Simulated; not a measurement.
# Polarisability and absorbance of two-dimensional H2PdO2 (model structure), part 2 of 2

Aim: how much light one layer of H2PdO2 (model structure) absorbs, and at which energies. The structure is a model built here, which may or may not match a known phase.

DFT, PBE, plane-wave PAW, default files, scalar-relativistic, independent-particle optical response without local fields.

So far: The starting structure; Relaxation.

**3. Ground state and bands**

First the ground state: is it a metal or has it a gap?

This step: DFT, PBE, plane-wave PAW, default files, scalar-relativistic, ground state.

The cell differs from the one that the last finished run ended in (c 32.097 → 18.480 Å).

File input.yaml:

```yaml
crystal:
  lattice:
    - [2.943241756, -0.7790970649, 0.0]
    - [0.7941836903, 2.9692785685, 0.0]
    - [0.0, 0.0, 18.48]
  atoms:
    - { symbol: Pd, position: [0.6687528191, 0.6657808921, 0.4999775774] }
    - { symbol: O, position: [-0.3475069327, 0.1658064699, 0.4262735067] }
    - { symbol: O, position: [0.6845592724, 0.1657528708, 0.5736828981] }
    - { symbol: H, position: [-0.64528144, 1.1664863297, 0.405947007] }
    - { symbol: H, position: [0.9821801512, 0.1650797175, 0.594052993] }
kpoints:
  mp_grid: { grid: [9, 9, 1] }
  band_path:
    path:
      - [0.0, 0.0, 0.0]
      - [0.0, 0.5, 0.0]
      - [0.49872685, 0.50129762, 0.0]
      - [0.5, 0.5, 0.0]
      - [0.50127315, 0.49870238, 0.0]
      - [0.5, 0.0, 0.0]
      - [0.0, 0.0, 0.0]
    npoints: 10
scf:
  occupations: { method: fermi_dirac, width: 0.05 }
  n_extra_bands: 9
hamiltonian:
  xc: pbe
  pseudopotentials: { kind: paw }
output:
  forces: true
  stress: true
  populations: true
  write_bands: true
```

Run with:

```
dft run input.yaml --threads 4 --pin off --max-ram 8192MiB --backend cpu --events-out ev --progress --plain --runs-dir out
```

Numbers of over 12 decimals in the logs are rounded to 6 here.

What it wrote:

```text
[...]
Crystal: 5 atoms, lattice volume = 172.937 Å³
Basis set: ecut = 420 eV, 3365 PW (Γ), exchange–correlation on 48×48×250 points (8 copies of the dense FFT grid, shifted against one another)
Bands: 25, of which v1, the nominal top of the filled ones, is band 16 counted from 1 (15 counted from 0)
Symmetry: 1 space group operations
[...]
k-points: 41 of 81 (time reversal used)
[...]
SCF iter   1: F=—  HF=-8137.974741 eV  |F-HF|=—  |Δ(HF+E_count)|=         —  Δρ=3.27e-3  dr2=1.94e-2  ethr=1.77e-3  ⟨swp⟩=6.1  Hψ=5157  notcnv=0  defer=34
[...]
SCF iter   8: F=-8137.968975 eV  HF=-8137.968975 eV  |F-HF|=7.03e-9  |Δ(HF+E_count)|=   6.85e-7  Δρ=3.36e-6  dr2=1.60e-8  ethr=3.13e-10  ⟨swp⟩=11.9  Hψ=5811  notcnv=0
SCF 1 converged in 8 iterations: F = -8137.968975 eV  dr2 = 1.60e-8
[...]
NSCF: frozen V_eff on 61 k-points
SCF converged after 8 iterations
Free energy (F): -8137.968975 eV
[...]
Internal energy: -8137.968643 eV  (E = F + TS)
E sigma→0 (E₀):  -8137.968809 eV
Entropy (-TS):   -0.000332 eV (-0.066 meV/atom)
Fermi energy:    -0.740954 eV
[...]
--- Forces (eV/Å), atoms counted from 1 ---
  atom   1  Pd    -0.00487147     0.00118693    -0.00043627
  atom   2  O     -0.01256903     0.00376515    -0.00589610
  atom   3  O      0.01254504    -0.00358843     0.00433376
  atom   4  H      0.01513314    -0.00428995     0.00644117
  atom   5  H     -0.01024493     0.00292889    -0.00441742
  max |Σ_I F_I| component: 2.51e-5 eV/Å
--- Stress (GPa, compression-positive) ---
       -0.025297       0.000496      -0.009132
        0.000496      -0.001632       0.002343
       -0.009137       0.002344      -0.003967
  P = ⅓ Tr σ = -0.0103 GPa (-0.103 kbar)
--- Band table (eV; the first three rows and the last of 41) ---
  k-point 0: bands = [... 12 lower, -4.4344, -3.2867, -2.6568, -2.1057, 0.3353, 1.2969, 2.2649, 3.3172, ... 5 higher]
  k-point 1: bands = [... 12 lower, -4.3638, -3.0614, -2.6149, -2.1529, 0.0016, 1.5939, 2.5942, 3.5067, ... 5 higher]
  k-point 2: bands = [... 12 lower, -4.2404, -2.8401, -2.5186, -2.2938, -0.4262, 2.3289, 3.2693, 4.0583, ... 5 higher]
  k-point 40: bands = [... 12 lower, -3.3014, -3.2571, -2.5912, -1.1011, 0.2043, 3.1686, 5.2430, 5.3849, ... 5 higher]
--- Löwdin populations: 5 sites ---
  site symbol       q [e]
     0     Pd     16.7670
     1      O      6.8185
     2      O      6.8186
     3      H      0.6087
     4      H      0.6087
  spilling = 0.011829 (of n_electrons = 32.000000)
```

It took 3.3 s on 4 threads of Intel Xeon Gold 6455B (Sapphire Rapids), shared host; peak memory 0.68 GiB; 12 s of CPU time.

In the SCF lines HF is the Harris–Foulkes energy and dr2 the Hartree energy of the density residual, in eV; the loop may stop once dr2 is under the threshold and the program's other checks hold. Hψ counts applications of the Hamiltonian.

Read-outs, printed or worked out from the files:

```
free energy                  : -8137.9690 eV
Fermi energy                 : -0.7410 eV
gap by band count            : 0.6121 eV
electrons                    : 32
symmetry operations          : 1
gap on the path              : 0.4138 eV
least direct gap on the path : 0.7858 eV
```

There is a gap, 0.41 eV on the path, so no carriers' term is needed. The cell is left with forces up to 0.02 eV/Å after its relaxation.

Electronic bands along the path, in eV, zero at the Fermi level; v1 is the highest filled band, c1 the lowest empty one:

| point | v4 | v3 | v2 | v1 | c1 | c2 | c3 | c4 |
| --- | --- | --- | --- | --- | --- | --- | --- | --- |
| Γ | -3.69 | -2.55 | -1.92 | -1.36 | 1.08 | 2.04 | 3.01 | 4.06 |
| halfway | -3.47 | -2.07 | -1.75 | -1.60 | 0.27 | 3.29 | 4.21 | 4.99 |
| Y | -3.32 | -2.12 | -1.99 | -1.66 | 0.53 | 4.79 | 6.25 | 6.69 |
| halfway | -2.61 | -2.38 | -2.05 | -1.71 | 0.61 | 5.91 | 6.72 | 7.43 |
| H | -3.06 | -2.47 | -2.11 | -0.15 | 0.68 | 4.21 | 8.69 | 8.79 |
| halfway | -3.06 | -2.47 | -2.11 | -0.15 | 0.68 | 4.21 | 8.69 | 8.79 |
| C | -3.06 | -2.47 | -2.11 | -0.15 | 0.68 | 4.21 | 8.69 | 8.79 |
| halfway | -3.06 | -2.47 | -2.11 | -0.15 | 0.68 | 4.21 | 8.69 | 8.79 |
| H1 | -3.06 | -2.47 | -2.11 | -0.15 | 0.68 | 4.21 | 8.69 | 8.79 |
| halfway | -2.61 | -2.49 | -1.72 | -0.25 | 0.59 | 4.12 | 6.86 | 6.99 |
| X | -2.78 | -2.58 | -1.90 | -0.20 | 1.14 | 3.74 | 6.14 | 6.16 |
| halfway | -2.78 | -2.25 | -2.12 | -1.51 | 1.11 | 3.12 | 4.18 | 4.89 |
| Γ | -3.69 | -2.55 | -1.92 | -1.36 | 1.08 | 2.04 | 3.01 | 4.06 |

**4. Spectrum**

The spectrum is a sum over vertical transitions between filled and empty bands at the fixed density, so many empty bands are needed.

This step: DFT, PBE, plane-wave PAW, default files, scalar-relativistic, independent-particle optical response without local fields.

input.yaml, the sections that differ from step 3:

```yaml
kpoints:
  mp_grid: { grid: [9, 9, 1] }
scf:
  occupations: { method: fixed }
output:
  optics:
    e_range: [0, 12]
    de: 0.05
    sigma: 0.1
    nscf_kmesh: { grid: [12, 12, 1] }
    bands: { spectra_wanted_up_to: 12 }
# crystal, hamiltonian: as in step 3
```

What it wrote:

```text
[...]
Crystal: 5 atoms, lattice volume = 172.937 Å³
Basis set: ecut = 420 eV, 3365 PW (Γ)
Bands: 21, of which v1, the nominal top of the filled ones, is band 16 counted from 1 (15 counted from 0)
Symmetry: 1 space group operations
[...]
k-points: 41 of 81 (time reversal used)
[...]
SCF iter   1: F=—  HF=-8137.974571 eV  |F-HF|=—  |Δ(HF+E_count)|=         —  Δρ=3.26e-3  dr2=1.93e-2  ethr=1.77e-3  ⟨swp⟩=5.0  Hψ=3764  notcnv=0  defer=121
[...]
SCF iter  11: F=-8137.969065 eV  HF=-8137.969065 eV  |F-HF|=2.73e-12  |Δ(HF+E_count)|=  1.35e-10  Δρ=9.37e-8  dr2=5.93e-12  ethr=1.00e-12  ⟨swp⟩=10.1  Hψ=4275  notcnv=0
SCF 1 converged in 11 iterations: F = -8137.969065 eV  dr2 = 5.93e-12
[...]
output.optics: what the bands over the 42 summed would add to eps1, eps2 and the energy-loss function is held between a lower and an upper bound (10 Lanczos steps). eps1, eps2 and their loss function (loss_summed_bands) are given on every row as the summed bands alone make them. Along an axis, on a row where the two bounds hold the loss function to about 1 % of the greater of itself and 0.5 % of |1/eps|, its cell (loss_completed) is given, with the completed eps1 and eps2 that it is formed of (a cell that is left empty reads nan in the table and null in the record). The two bounds hold it so along every axis on all 241 rows up to 12.000 eV. [rest of the remark cut]
SCF converged after 11 iterations
Free energy (F): -8137.969065 eV
[...]
Internal energy: -8137.969065 eV  (E = F + TS)
E sigma→0 (E₀):  -8137.969065 eV
Fermi energy:    -1.049901 eV
[...]
--- Band table (eV; the first three rows and the last of 41) ---
  k-point 0: bands = [... 12 lower, -4.4337, -3.2865, -2.6562, -2.1052, 0.3354, 1.2974, 2.2656, 3.2952, ... 1 higher]
  k-point 1: bands = [... 12 lower, -4.3631, -3.0612, -2.6144, -2.1525, 0.0017, 1.5944, 2.5949, 3.4854, ... 1 higher]
  k-point 2: bands = [... 12 lower, -4.2397, -2.8398, -2.5181, -2.2934, -0.4261, 2.3294, 3.2701, 4.0398, ... 1 higher]
  k-point 40: bands = [... 12 lower, -3.3010, -3.2566, -2.5908, -1.1004, 0.2044, 3.1690, 5.2435, 5.3853, ... 1 higher]
```

Run time: 18 s. Hardware: 4 threads; peak memory 1.3 GiB; 68 s of CPU time.

This step gave:

```
static polarisability along x                         : 1.574 Å
onset (0.5 % absorbance, or the direct gap if higher) : 3.824 eV
strongest absorbance peak                             : 4.438 eV
peak absorbance                                       : 17.73 %
least direct gap on the mesh                          : 0.7842 eV
bands summed                                          : 42
spectra valid up to                                   : 14.32 eV
program's estimate of the k-sum error in Im epsilon   : 0.18 %
electrons in the f-sum                                : 11.29
```

The absorbance of the free sheet has structure finer than the step of the table below, so its rows give means over 0.5 eV, whole bins alone (the curve runs from 0 to 12 eV). Peaks (eV: height): E ∥ x 4.45: 17.7, 11.90: 9.18; E ∥ y 4.65: 22.3, 6.40: 8.00.

Absorbance of the free sheet against photon energy; means over each step:

```csv
photon energy (eV),E ∥ x (%),E ∥ y (%)
0.5,2.4e-5,0
1.0,0.00198,0.00305
1.5,0.00176,0.0114
2.0,0.0458,0.372
2.5,0.0755,0.616
3.0,0.0777,0.954
3.5,0.0327,0.324
4.0,4.84,1.87
4.5,13.8,15.7
5.0,6.97,12.0
5.5,4.34,5.75
6.0,3.50,6.05
6.5,2.60,7.40
7.0,1.72,5.50
7.5,1.53,4.42
8.0,1.54,3.40
8.5,2.51,2.83
9.0,3.88,2.46
9.5,4.30,3.14
10.0,5.09,2.78
10.5,4.78,2.57
11.0,4.46,3.05
11.5,5.55,3.30
```

The Im polarisability per area by photon energy; read off at these points:

```
photon energy (eV)  E ∥ x (Å)  E ∥ y (Å)
             0.750     5.6e-4     3.9e-4
             1.000    0.00346    0.00465
             1.250    0.00363    0.00816
             1.500    0.00139     0.0115
             1.750    0.00254     0.0166
             2.000     0.0419      0.337
             2.250     0.0543      0.450
             2.500     0.0479      0.372
             2.750     0.0353      0.397
             3.000     0.0543      0.700
             3.250     0.0217      0.248
             3.500     0.0128      0.136
             3.750     0.0239      0.104
             4.000       2.45      0.309
             4.250       3.89       2.87
             4.450       7.67       5.58
             4.500       6.88       7.00
             4.600       5.13       10.0
             4.750       3.72       7.38
             5.000       2.28       4.93
             5.250       1.50       1.95
             5.500       1.20       2.11
             5.750       1.25       1.08
             6.000      0.910       1.90
             6.250      0.785       1.86
             6.500      0.658       1.87
             6.750      0.475       1.82
             7.000      0.397       1.25
             7.250      0.346       1.04
             7.500      0.329       1.00
             7.750      0.321      0.782
             8.000      0.306      0.710
             8.250      0.291      0.618
             8.500      0.470      0.534
             8.750      0.672      0.445
             9.000      0.712      0.442
             9.250      0.727      0.472
             9.500      0.727      0.548
             9.750      0.784      0.532
            10.000      0.915      0.448
            10.250      0.804      0.373
            10.500      0.735      0.372
            10.750      0.705      0.497
            11.000      0.653      0.408
            11.250      0.672      0.454
            11.500      0.812      0.453
            11.750       1.08      0.493
            12.000       1.23      0.518
```

Re polarisability per area against photon energy:

```
photon energy (eV)  E ∥ x (Å)  E ∥ y (Å)
              0.00       1.57       1.90
              0.25       1.58       1.91
              0.50       1.59       1.92
              0.75       1.60       1.95
              1.00       1.62       1.99
              1.25       1.65       2.04
              1.50       1.69       2.12
              1.75       1.76       2.27
              2.00       1.83       2.54
              2.25       1.88       2.26
              2.50       1.94       2.20
              2.75       2.08       2.44
              3.00       2.24       2.40
              3.25       2.49       2.36
              3.50       2.92       2.84
              3.75       3.86       3.49
              4.00       5.26       4.80
              4.25       4.92       6.40
              4.50    -0.0678       6.58
              4.75      -1.29      -1.29
              5.00      -1.32      -2.43
              5.25     -0.804      -1.34
              5.50     -0.371      -1.09
              5.75     -0.426     -0.178
              6.00     -0.370      0.111
              6.25     -0.220     0.0260
              6.50     -0.212     -0.522
              6.75    -0.0874     -0.757
              7.00     0.0765     -0.776
              7.25      0.198     -0.616
              7.50      0.318     -0.492
              7.75      0.423     -0.585
              8.00      0.496     -0.408
              8.25      0.660     -0.342
              8.50      0.841     -0.326
              8.75      0.761     -0.188
              9.00      0.702    -0.0814
              9.25      0.665     0.0521
              9.50      0.659     0.0188
              9.75      0.640    -0.0178
             10.00      0.638    -0.0201
             10.25      0.486     0.0668
             10.50      0.491      0.159
             10.75      0.504      0.241
             11.00      0.578      0.185
             11.25      0.698      0.254
             11.50      0.827      0.267
             11.75      1.000      0.304
             12.00      0.506      0.273
```

**5. Static response with local fields**

A static field by perturbation theory: the induced potential is included, and the Born charges come with it.

This step: DFT, PBE, plane-wave PAW, default files, scalar-relativistic, static field response by perturbation theory with local fields.

Edit input.yaml of step 4 so:

```diff
@@ -11,2 +11,3 @@
     - { symbol: H, position: [0.9821801512, 0.1650797175, 0.594052993] }
+  periodic: [true, true, false]
 kpoints:
@@ -18,8 +19,2 @@
   pseudopotentials: { kind: paw }
-output:
-  optics:
-    e_range: [0, 12]
-    de: 0.05
-    sigma: 0.1
-    nscf_kmesh: { grid: [12, 12, 1] }
-    bands: { spectra_wanted_up_to: 12 }
+dielectric: {}
```

What it wrote:

```text
[...]
Crystal: 5 atoms, lattice volume = 287.782 Å³
Basis set: ecut = 420 eV, 5607 PW (Γ), exchange–correlation on 48×48×432 points (8 copies of the dense FFT grid, shifted against one another)
Bands: 21, of which v1, the nominal top of the filled ones, is band 16 counted from 1 (15 counted from 0)
Symmetry: 1 space group operations
k-points: 41 of 81 (time reversal used)
[...]
SCF iter   1: F=—  HF=-8137.974730 eV  |F-HF|=—  |Δ(HF+E_count)|=         —  Δρ=2.54e-3  dr2=1.99e-2  ethr=1.77e-3  ⟨swp⟩=7.3  Hψ=4756  notcnv=0  defer=119
[...]
SCF iter  11: F=-8137.968916 eV  HF=-8137.968916 eV  |F-HF|=2.46e-11  |Δ(HF+E_count)|=  1.66e-10  Δρ=1.31e-7  dr2=3.23e-11  ethr=1.00e-12  ⟨swp⟩=18.3  Hψ=5010  notcnv=0
SCF 1 converged in 11 iterations: F = -8137.968916 eV  dr2 = 3.23e-11
[...]
DFPT response loops at Γ: preconditioner auto → none (the input reference at scf.mixing.eps_inf says where Resta's filter doesn't serve); β = 0.50; Broyden in place of MSR1
── the response to a field inside a basis, on 10×10×1 k-points: an SCF that follows is theirs, and a resumed run solves both again ──
Bands: 17, of which v1, the nominal top of the filled ones, is band 16 counted from 1 (15 counted from 0)
k-points: 50 of 100 (time reversal used)
[...]
Eigensolver: Dense (50 Hₖ)
SCF iter   1: F=—  HF=-8137.964746 eV  |F-HF|=—  |Δ(HF+E_count)|=         —  Δρ=2.20e-4  dr2=2.55e-5  ethr=1.00e-1
[...]
SCF iter   4: F=-8137.964761 eV  HF=-8137.964761 eV  |F-HF|=2.08e-8  |Δ(HF+E_count)|=   2.92e-7  Δρ=8.91e-6  dr2=9.39e-8  ethr=1.74e-8
SCF 1 converged in 4 iterations: F = -8137.964761 eV  dr2 = 9.39e-8
[...]
SCF converged after 11 iterations
Free energy (F): -8137.968916 eV
[...]
Internal energy: -8137.968916 eV  (E = F + TS)
E sigma→0 (E₀):  -8137.968916 eV
Fermi energy:    -4.424074 eV
[...]
--- Band table (eV; the first three rows and the last of 41) ---
  k-point 0: bands = [... 12 lower, -7.8078, -6.6606, -6.0304, -5.4794, -3.0388, -2.0768, -1.1127 (-1.1127°), 0.0332, ... 1 higher]
  k-point 1: bands = [... 12 lower, -7.7373, -6.4354, -5.9885, -5.5266, -3.3725, -1.7798 (-1.7798°), -0.7847 (-0.7847°), 0.2208, ... 1 higher]
  k-point 2: bands = [... 12 lower, -7.6139, -6.2140, -5.8923, -5.6676, -3.8003, -1.0447 (-1.0447°), -0.1111 (-0.1111°), 0.7639, ... 1 higher]
  k-point 40: bands = [... 12 lower, -6.6752, -6.6308, -5.9650, -4.4746, -3.1698, -0.2051, 1.8699 (1.8699°), 2.0096, ... 1 higher]
  ° read free of the cell's end (the report's vacuum.weakly_bound_levels)
--- Dielectric response (ions clamped): 3 representative field directions + reference, inside a basis on a mesh of 100 k-points (Σ response iterations 21) ---
  ε∞ (high-frequency dielectric tensor):
        1.568116     0.046837     0.001850
        0.046837     1.729097    -0.000479
        0.001850    -0.000479     1.122768
  α∞ (the layer's polarisability for a field applied outside it; Å, Gaussian; ε∞ is over the cell's 30.752 Å):
        1.390293     0.114620     0.004527
        0.114620     1.784244    -0.001173
        0.004527    -0.001173     0.300437
  Born effective charges Z* (e; rows j = field, columns β = displacement):
    site 0:
         0.75508    0.66151    0.05437
         0.66324    3.05564   -0.01491
         0.06645   -0.01783    0.35012
    site 1:
        -0.91212   -0.22813   -0.00989
        -0.22937   -1.70465    0.00240
        -0.02998    0.00797   -0.34303
    site 2:
        -0.91146   -0.22817   -0.00938
        -0.22980   -1.70476    0.00246
        -0.02973    0.00796   -0.34319
    site 3:
         0.53461   -0.10274   -0.01752
        -0.10226    0.17690    0.00498
        -0.00332    0.00094    0.16803
    site 4:
         0.53390   -0.10248   -0.01759
        -0.10182    0.17687    0.00507
        -0.00342    0.00097    0.16807
  Z* charge neutrality: 5.368e-3 e pre-enforcement
  solved inside a basis spanned on kpoints, on 10×10×1 k-points, its susceptibility summed on 14×14×1: ε∞ is read to err by 3.9e-3, Z* by 2.0e-2 e (field_mesh: kpoints solves on kpoints); Z* is corrected for what the basis lacks
```

The job ended after 27 s (4 threads; peak memory 1.6 GiB).

Numbers from this step:

- static polarisability along x: 1.390 Å

Polarisability per area with local fields (Å):

```
1.39 0.11 0.00
0.11 1.78 0.00
0.00 0.00 0.30
```

Diagonal elements. Born, by row:

| atom | Z*xx (e) | Z*yy (e) | Z*zz (e) |
| --- | --- | --- | --- |
| Pd1 | 0.755 | 3.056 | 0.35 |
| O2 | -0.912 | -1.705 | -0.343 |
| O3 | -0.911 | -1.705 | -0.343 |
| H4 | 0.535 | 0.177 | 0.168 |
| H5 | 0.534 | 0.177 | 0.168 |

The principal values of the polarisability per area with local fields are 0.30, 1.36 and 1.82 Å.

**6. What came out**

| Property | Result |
| --- | --- |
| gap on the path | 0.414 eV |
| least direct gap on the path | 0.786 eV |
| static polarisability along x | 1.57 Å |
| onset (0.5 % absorbance, or the direct gap if higher) | 3.82 eV |
| strongest absorbance peak | 4.44 eV |
| peak absorbance | 17.7 % |
| static polarisability along x (static response with local fields) | 1.39 Å |

**Reading.** At this level (PBE, independent particles) the H2PdO2 sheet has a static in-plane polarisability of 1.57 Å (1.39 Å with local fields) and absorbs 0.1 % of green light at normal incidence (E ∥ x). The gap is indirect (0.41 eV), so absorption without phonons can begin only at the direct gap of 0.79 eV. The absorbance passes 0.5 % only at 3.82 eV, 3.04 eV above the least direct gap: the lowest transitions are weak or forbidden for this polarisation, or few states take part. In the base run the highest peak of the absorbance is 17.7 % of normally incident light, at 4.44 eV (E ∥ x, up to 12 eV). With local fields and the functional's kernel the static response is 1.39 against 1.57 for independent particles (-12 %). In the base spectrum excitons and phonon-assisted transitions are missing, and so are local fields; PBE gaps are as a rule too small, which pulls the onset down and the polarisability up. In the base run ε includes the program's bounded estimate of what the bands above those summed add. In the base run the cell is 18.5 Å high, and the in-plane polarisability is (ε − 1) times that height over 4π; a run in another cell uses its own height.

[Logs are printed without paths, hosts, clocks, repeated set-up lines and the standing remarks that a program may print on its own settings, such as how far it seeks lower states.]

[Hosts, paths, dates, database ids (printed as entryN), source tags and the programs' standing remarks are cut or masked in the printed files.]
